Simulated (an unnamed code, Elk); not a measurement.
# ZnBr2 (model structure) sheet: optical absorption, part 2 of 2

Aim: how much light one layer of ZnBr2 (model structure) absorbs, and at which energies. The cell was made here by substitution or stacking, whether or not such a phase is known. The cell is first relaxed with the unnamed code.

Elk 11.2.3 (patched build); DFT, PBE, all-electron APW+lo, Dirac cores, scalar-relativistic bands, independent-particle optical response without local fields.

So far: The starting structure; Relaxation.

### Step 3. Ground state

First the ground state: is it a metal or has it a gap?

This step: DFT, PBE, all-electron APW+lo, Dirac cores, scalar-relativistic bands, ground state (Elk 11.2.3 (patched build)).

The cell differs from the one that the last finished run ended in (c 29.665 → 18.668 Å).

File elk.in:

```
tasks
  0
  120

xctype
  20

nempty
  30

lorbcnd
  .true.

rgkmax
  7.0

swidth
  0.0018375

maxscl
  100

epsengy
  1e-05

sppath
  './'

avec
  7.392733915968 0.000000000000 0.000000000000
  0.000000000000 7.392733915968 0.000000000000
  0.000000000000 0.000000000000 35.276462431452

atoms
  2
  'Br.in'
  2
  0.500000000000 1.000000000000 0.579358906500   0.000 0.000 0.000
  0.000000000000 0.500000000000 0.420641093500   0.000 0.000 0.000
  'Zn.in'
  1
  0.000000000000 1.000000000000 0.500000000000   0.000 0.000 0.000

ngridk
  14 14 1
```

Run with:

```console
OMP_NUM_THREADS=4 elk
```

Numbers of over 12 decimals in the logs are rounded to 6 here.

The log of the run:

```text
┌─────────────────────────┐
│ Elk code version 11.2.3 │
└─────────────────────────┘

All units are atomic (Hartree, Bohr, etc.)

┌─────────────────────────────────────────────────┐
│ Ground-state run starting from atomic densities │
└─────────────────────────────────────────────────┘

Lattice vectors :
   7.392733916       0.000000000       0.000000000
   0.000000000       7.392733916       0.000000000
   0.000000000       0.000000000       35.27646243

Reciprocal lattice vectors :
  0.8499136285       0.000000000       0.000000000
   0.000000000      0.8499136285       0.000000000
   0.000000000       0.000000000      0.1781126812

Unit cell volume      :    1927.947383
Brillouin zone volume :   0.1286602609

Muffin-tin inner radius fraction :   0.1000000000E-01

Nuclei treated as point charges

Species : 1 (Br)
 parameters loaded from : Br.in
 name : bromine
 nuclear charge    :   -35.00000000
 electronic charge :    35.00000000
 atomic mass :    145656.0816
 muffin-tin radius :    2.293422807
 number of radial points in muffin-tin :    993
 inner part over the whole radius :   0.9908435795E-02
 number on inner part of muffin-tin    :    702
 approximate nuclear radius :   0.7858070945E-04
 number of mesh points to nuclear radius :    345
 atomic positions (lattice), magnetic fields (Cartesian) :
  1 :   0.50000000  0.00000000  0.07935891    0.00000000  0.00000000  0.00000000
  2 :   0.00000000  0.50000000  0.92064109    0.00000000  0.00000000  0.00000000

Species : 2 (Zn)
 parameters loaded from : Zn.in
 name : zinc
 nuclear charge    :   -30.00000000
 electronic charge :    30.00000000
 atomic mass :    119233.3130
 muffin-tin radius :    2.293422807
 number of radial points in muffin-tin :    993
 inner part over the whole radius :   0.9976342074E-02
 number on inner part of muffin-tin    :    701
 approximate nuclear radius :   0.7484757725E-04
 number of mesh points to nuclear radius :    338
 atomic positions (lattice), magnetic fields (Cartesian) :
  1 :   0.00000000  0.00000000  0.00000000    0.00000000  0.00000000  0.00000000

Total number of atoms per unit cell :    3
Total muffin-tin volume :    151.5871002
 ratio of muffin-tin to unit cell volume :   0.7862616038E-01

Spin treatment :
 spin-unpolarised

Number of Bravais lattice symmetries :   16
Number of crystal symmetries         :    8
Crystal has no inversion symmetry
Complex Hermitian eigensolver will be used

k-point grid :     14    14     1
k-point offset :    0.000000000       0.000000000       0.000000000
k-point set is reduced with full crystal symmetry group
Total number of k-points :       36

Muffin-tin radius times maximum |G+k| :    7.000000000
 using average radius
Maximum |G+k| for APW functions       :    3.052206501
Maximum (1/2)|G+k|²                   :    4.657982261
Maximum |G| for potential and density :    12.00000000
Constant for pseudocharge density :    7
 order of it for each species :   14  14
 order of it for pair densities of each species (exact exchange by exxq0 0: 14) :   10  10
Radial integration step length :    1

G-vector grid sizes :     30    30   135
Number of G-vectors :    56235

Maximum angular momentum used for
 APW functions            :    8
 outer part of muffin-tin :    6
 inner part of muffin-tin :    2

Total nuclear charge    :   -100.0000000
Total core charge       :    48.00000000
Total valence charge    :    52.00000000
Total excess charge     :    0.000000000
Total electronic charge :    100.0000000

Effective Wigner radius, rₛ :    1.663421036

Number of empty states         :     90
Total number of valence states :    117
Total number of core states    :     48

Conduction state local-orbitals added automatically
Third-order local-orbitals added for an l without core states : F
Total number of local-orbitals :    194

Exchange-correlation functional :     20     0     0
 Perdew-Burke-Ernzerhof, Phys. Rev. Lett. 77, 3865 (1996)
 gradient requirement :    1
 generalised gradient approximation (GGA)

Smearing type :    3
 Fermi-Dirac
Smearing width :   0.1837500000E-02
Effective electronic temperature (K) :    580.2366081

Mixing type :    3
 Broyden mixing, J. Phys. A: Math. Gen. 17, L317 (1984)

Kohn-Sham potential initialised from atomic data

┌──────────────────────────────┐
│ Self-consistent loop started │
└──────────────────────────────┘

┌─────────────────┐
│ Loop number : 1 │
└─────────────────┘

Energies :
 Fermi                       :    -0.176813
 sum of occupied eigenvalues :     -4087.1888059039
 electron kinetic            :      7174.5134377981
 core electron kinetic       :      6487.8770818525
 Coulomb                     :     -13927.930696980
 Coulomb potential           :     -10928.514279212
 nuclear-nuclear             :      1182.4472052890
 electron-nuclear            :     -19296.280149308
 Hartree                     :      4185.9022470388
 Madelung                    :     -8463.6735573743
 xc potential                :     -333.18796449000
 exchange                    :     -251.32882790742
 correlation                 :     -4.868958
 electron entropic           :    -0.43064460002972E-11
 total energy                :     -7009.6150452738

Density of states at Fermi energy :   0.5435785577E-07
 (states/Hartree/unit cell)

Estimated indirect band gap :   0.1395321015
 from k-point 1 to k-point 1
Estimated direct band gap   :   0.1395321015
 at k-point 1

Charges :
 core                        :    48.00000000
 valence                     :    52.00000000
 interstitial                :    5.021113951
 muffin-tins (core leakage)
  species : 1 (Br)
   atom 1                    :    33.25297672     (  0.4853173037E-04)
   atom 2                    :    33.25297672     (  0.4853173037E-04)
  species : 2 (Zn)
   atom 1                    :    28.47293262     (  0.1579601543E-03)
 total in muffin-tins        :    94.97888605
 total calculated charge     :    99.99959166
 total charge                :    100.0000000
 error                       :   0.4083350375E-03

┌─────────────────┐
│ Loop number : 2 │
└─────────────────┘

Energies :
 Fermi                       :    -0.176626
 sum of occupied eigenvalues :     -4087.1892116079
 electron kinetic            :      7174.4527357402
 core electron kinetic       :      6487.8162637599
 Coulomb                     :     -13927.958705273
 Coulomb potential           :     -10928.418650925
 nuclear-nuclear             :      1182.4472052890
 electron-nuclear            :     -19296.431273360
 Hartree                     :      4186.0253627980
 Madelung                    :     -8463.7493798106
 xc potential                :     -333.22329642340
 exchange                    :     -251.33213021946
 correlation                 :     -4.869041
 electron entropic           :    -0.43085919172095E-11
 total energy                :     -7009.7071412379

Density of states at Fermi energy :   0.5435769586E-07
 (states/Hartree/unit cell)

Estimated indirect band gap :   0.1393906331
 from k-point 1 to k-point 1
Estimated direct band gap   :   0.1393906331
 at k-point 1

Charges :
 core                        :    48.00000000
 valence                     :    52.00000000
 interstitial                :    5.020590328
 muffin-tins (core leakage)
  species : 1 (Br)
   atom 1                    :    33.25135366     (  0.4854190695E-04)
   atom 2                    :    33.25135366     (  0.4854190695E-04)
  species : 2 (Zn)
   atom 1                    :    28.47670236     (  0.1577940664E-03)
 total in muffin-tins        :    94.97940967
 total calculated charge     :    99.99959189
 total charge                :    100.0000000
 error                       :   0.4081113798E-03

RMS change in Kohn-Sham potential (target) :   0.1671732653     (  0.1000000000E-05)
Absolute change in total energy (target)   :   0.9209596406E-01 (  0.1000000000E-04)

[... 12 loops left out ...]

┌──────────────────┐
│ Loop number : 15 │
└──────────────────┘

Energies :
 Fermi                       :    -0.132890
 sum of occupied eigenvalues :     -4083.8441022805
 electron kinetic            :      7174.4774969940
 core electron kinetic       :      6487.1545655726
 Coulomb                     :     -13927.715921168
 Coulomb potential           :     -10924.874676048
 nuclear-nuclear             :      1182.4472052890
 electron-nuclear            :     -19299.457931503
 Hartree                     :      4189.2948050457
 Madelung                    :     -8465.2785831440
 xc potential                :     -333.44692322663
 exchange                    :     -251.38664188195
 correlation                 :     -4.871241
 electron entropic           :    -0.43294131585515E-11
 total energy                :     -7009.4963071730

Density of states at Fermi energy :   0.5435507721E-07
 (states/Hartree/unit cell)

Estimated indirect band gap :   0.1241276237
 from k-point 8 to k-point 1
Estimated direct band gap   :   0.1259546297
 at k-point 1

Charges :
 core                        :    48.00000000
 valence                     :    52.00000000
 interstitial                :    4.976479452
 muffin-tins (core leakage)
  species : 1 (Br)
   atom 1                    :    33.19298578     (  0.4873156155E-04)
   atom 2                    :    33.19298578     (  0.4873156155E-04)
  species : 2 (Zn)
   atom 1                    :    28.63754898     (  0.1530569172E-03)
 total in muffin-tins        :    95.02352055
 total calculated charge     :    99.99959993
 total charge                :    100.0000000
 error                       :   0.4000711844E-03

RMS change in Kohn-Sham potential (target) :   0.7908516215E-07 (  0.1000000000E-05)
Absolute change in total energy (target)   :   0.9567284906E-05 (  0.1000000000E-04)

Convergence targets achieved

┌──────────────────┐
│ Loop number : 16 │
└──────────────────┘

Energies :
 Fermi                       :    -0.132890
 sum of occupied eigenvalues :     -4083.8440988935
 electron kinetic            :      7174.4775010665
 core electron kinetic       :      6487.1545676298
 Coulomb                     :     -13927.715922372
 Coulomb potential           :     -10924.874679737
 nuclear-nuclear             :      1182.4472052890
 electron-nuclear            :     -19299.457930191
 Hartree                     :      4189.2948025298
 Madelung                    :     -8465.2785825036
 xc potential                :     -333.44692022255
 exchange                    :     -251.38664185783
 correlation                 :     -4.871241
 electron entropic           :    -0.43294167554315E-11
 total energy                :     -7009.4963042788

Density of states at Fermi energy :   0.5435511642E-07
 (states/Hartree/unit cell)

Estimated indirect band gap :   0.1241276310
 from k-point 8 to k-point 1
Estimated direct band gap   :   0.1259546339
 at k-point 1

Charges :
 core                        :    48.00000000
 valence                     :    52.00000000
 interstitial                :    4.976479556
 muffin-tins (core leakage)
  species : 1 (Br)
   atom 1                    :    33.19298579     (  0.4873156233E-04)
   atom 2                    :    33.19298579     (  0.4873156233E-04)
  species : 2 (Zn)
   atom 1                    :    28.63754887     (  0.1530569186E-03)
 total in muffin-tins        :    95.02352044
 total calculated charge     :    99.99959993
 total charge                :    100.0000000
 error                       :   0.4000711968E-03

┌──────────────────────────────┐
│ Self-consistent loop stopped │
└──────────────────────────────┘

Warning : core states of species 2 leak from the muffin-tin :   0.1530569186E-03

Warning : the occupied levels lie far from the species files' linearisation energy :   0.4439865351

Wrote STATE.OUT
```

Read-outs, printed or worked out from the files:

* total energy: -7009 Ha
* Fermi energy: -3.616 eV
* DOS at the Fermi level: 2.00e-9 states/eV/cell
* gap on the k-mesh: 3.378 eV
* direct gap on the mesh: 3.427 eV

There is a gap, 3.38 eV on this mesh (points off the mesh can give less), so no carriers' term is needed.

### Step 4. Independent particles

The spectrum is a sum over vertical transitions between filled and empty bands at the fixed density, so many empty bands are needed.

This step: DFT, PBE, all-electron APW+lo, Dirac cores, scalar-relativistic bands, independent-particle optical response without local fields (Elk 11.2.3 (patched build)).

Edit elk.in of step 3 so:

```diff
@@ -1,4 +1,7 @@
 tasks
-  0
-  120
+  121
+
+optcomp
+  1 1
+  3 3
 
@@ -17,9 +20,7 @@
 swidth
-  0.0018375
+  0.0055124
 
-maxscl
-  100
-
-epsengy
-  1e-05
+wplot
+  400 100 0
+  0.0 0.55124
```

Run with:

```console
OMP_NUM_THREADS=4 elk
```

The log of the run:

```text
┌─────────────────────────────────┐
│ Elk code version 11.2.3 started │
└─────────────────────────────────┘

Info(readinput): the functional depends on the density's gradient
 muffin-tin radial points multiplied by    2.00000
 (not where nrmtscf is given)

┌────────────────────┐
│ Current task : 121 │
└────────────────────┘
Info(checkmt): changed muffin-tin radius of species 1 (Br) from   2.4000 to   2.2934
Info(checkmt): changed muffin-tin radius of species 2 (Zn) from   2.4000 to   2.2934

Info(findsymcrys): atomic basis shift (lattice) :
   0.000000000       0.000000000      0.5000000000
See GEOMETRY.OUT for new atomic positions

Info(dielectric):
 dielectric tensor written to EPSILON_ij.OUT
 optical conductivity written to SIGMA_ij.OUT
 for components
  i = 1, j = 1
  i = 3, j = 3

┌──────────────────┐
│ Elk code stopped │
└──────────────────┘
```

This step gave:

```
static polarisability along x : 1.388 Å
strongest absorbance peak     : 9.604 eV
peak absorbance               : 14.62 %
```

The absorbance of the free sheet, E ∥ x has structure finer than the step of the table below, so its rows give means over 0.5 eV, whole bins alone (the curve runs from 0 to 15.0 eV). Peaks (eV: height): 5.33: 7.48, 7.46: 10.3, 8.51: 11.2, 9.60: 14.6.

Values under the direct gap are tails of Lorentzian lines. Table of absorbance of the free sheet, E ∥ x by photon energy; means over each step:

```
photon energy (eV)  absorbance of the free sheet, E ∥ x (%)
               0.5                                  0.00162
               1.0                                  0.00646
               1.5                                   0.0159
               2.0                                   0.0331
               2.5                                   0.0677
               3.0                                    0.175
               3.5                                    0.858
               4.0                                     1.51
               4.5                                     2.02
               5.0                                     5.74
               5.5                                     5.53
               6.0                                     4.74
               6.5                                     6.16
               7.0                                     7.72
               7.5                                     9.62
               8.0                                     8.78
               8.5                                     10.5
               9.0                                     10.0
               9.5                                     13.4
              10.0                                     11.8
              10.5                                     9.66
              11.0                                     6.78
              11.5                                     6.57
              12.0                                     7.26
              12.5                                     6.18
              13.0                                     5.13
              13.5                                     4.77
              14.0                                     3.95
              14.5                                     3.98
```

The Im polarisability per area, E ∥ x has structure finer than the step of the table below, so its rows give means over 0.5 eV, whole bins alone (the curve runs from 0 to 15.0 eV). Peaks (eV: height): 5.29: 2.39, 7.46: 2.42, 8.51: 2.34, 9.60: 2.82.

Values under the direct gap are tails of Lorentzian lines. Im polarisability per area, E ∥ x against photon energy; means over each step:

```
photon energy (eV)  Im polarisability per area, E ∥ x (Å)
               0.5                                0.00468
               1.0                                0.00991
               1.5                                 0.0164
               2.0                                 0.0257
               2.5                                 0.0422
               3.0                                 0.0904
               3.5                                  0.384
               4.0                                  0.600
               4.5                                  0.717
               5.0                                   1.91
               5.5                                   1.69
               6.0                                   1.30
               6.5                                   1.59
               7.0                                   1.88
               7.5                                   2.24
               8.0                                   1.90
               8.5                                   2.18
               9.0                                   1.95
               9.5                                   2.58
              10.0                                   2.11
              10.5                                   1.61
              11.0                                   1.04
              11.5                                  0.961
              12.0                                   1.03
              12.5                                  0.831
              13.0                                  0.654
              13.5                                  0.584
              14.0                                  0.462
              14.5                                  0.450
```

Table of Re polarisability per area, E ∥ x by photon energy:

```
photon energy (eV)  Re polarisability per area, E ∥ x (Å)
               0.0                                   1.39
               0.5                                   1.40
               1.0                                   1.42
               1.5                                   1.46
               2.0                                   1.53
               2.5                                   1.64
               3.0                                   1.82
               3.5                                   2.09
               4.0                                   2.01
               4.5                                   2.29
               5.0                                   2.51
               5.5                                  0.649
               6.0                                   1.44
               6.5                                   1.48
               7.0                                   1.40
               7.5                                  0.794
               8.0                                  0.551
               8.5                                  0.500
               9.0                                  0.402
               9.5                                  0.167
              10.0                                 -0.853
              10.5                                  -1.10
              11.0                                 -0.966
              11.5                                 -0.629
              12.0                                 -0.660
              12.5                                 -0.834
              13.0                                 -0.710
              13.5                                 -0.704
              14.0                                 -0.610
              14.5                                 -0.548
```

### Step 5. What came out

| Property | Result |
| --- | --- |
| static polarisability along x | 1.39 Å |
| strongest absorbance peak | 9.60 eV |
| peak absorbance | 14.6 % |

**Reading.** At this level (PBE, independent particles) the ZnBr2 sheet has a static in-plane polarisability of 1.39 Å and absorbs 0.0 % of green light at normal incidence. In the base run the highest peak of the absorbance is 14.6 % of normally incident light, at 9.60 eV (E ∥ x, up to 15 eV). On the mesh the gap is 3.38 eV and the least direct gap 3.43 eV. Excitons and phonon-assisted transitions are missing, and so are local fields; PBE gaps are as a rule too small, which pulls the onset down and the polarisability up. The sum runs over mesh points, so small or evenly spaced maxima can still be ripples of the mesh. In the base run the cell is 18.7 Å high, and the in-plane polarisability is (ε − 1) times that height over 4π; a run in another cell uses its own height. Besides steps told in other documents, this task had 3 steps that ran out of time; those not told in a step above aren't shown.

[Machine, clock and banner lines and Python warnings are left out of the logs.]

[Logs are printed without paths, hosts, clocks, repeated set-up lines and the standing remarks that a program may print on its own settings, such as how far it seeks lower states.]

[Hosts, paths, dates, database ids (printed as entryN), source tags and the programs' standing remarks are cut or masked in the printed files.]
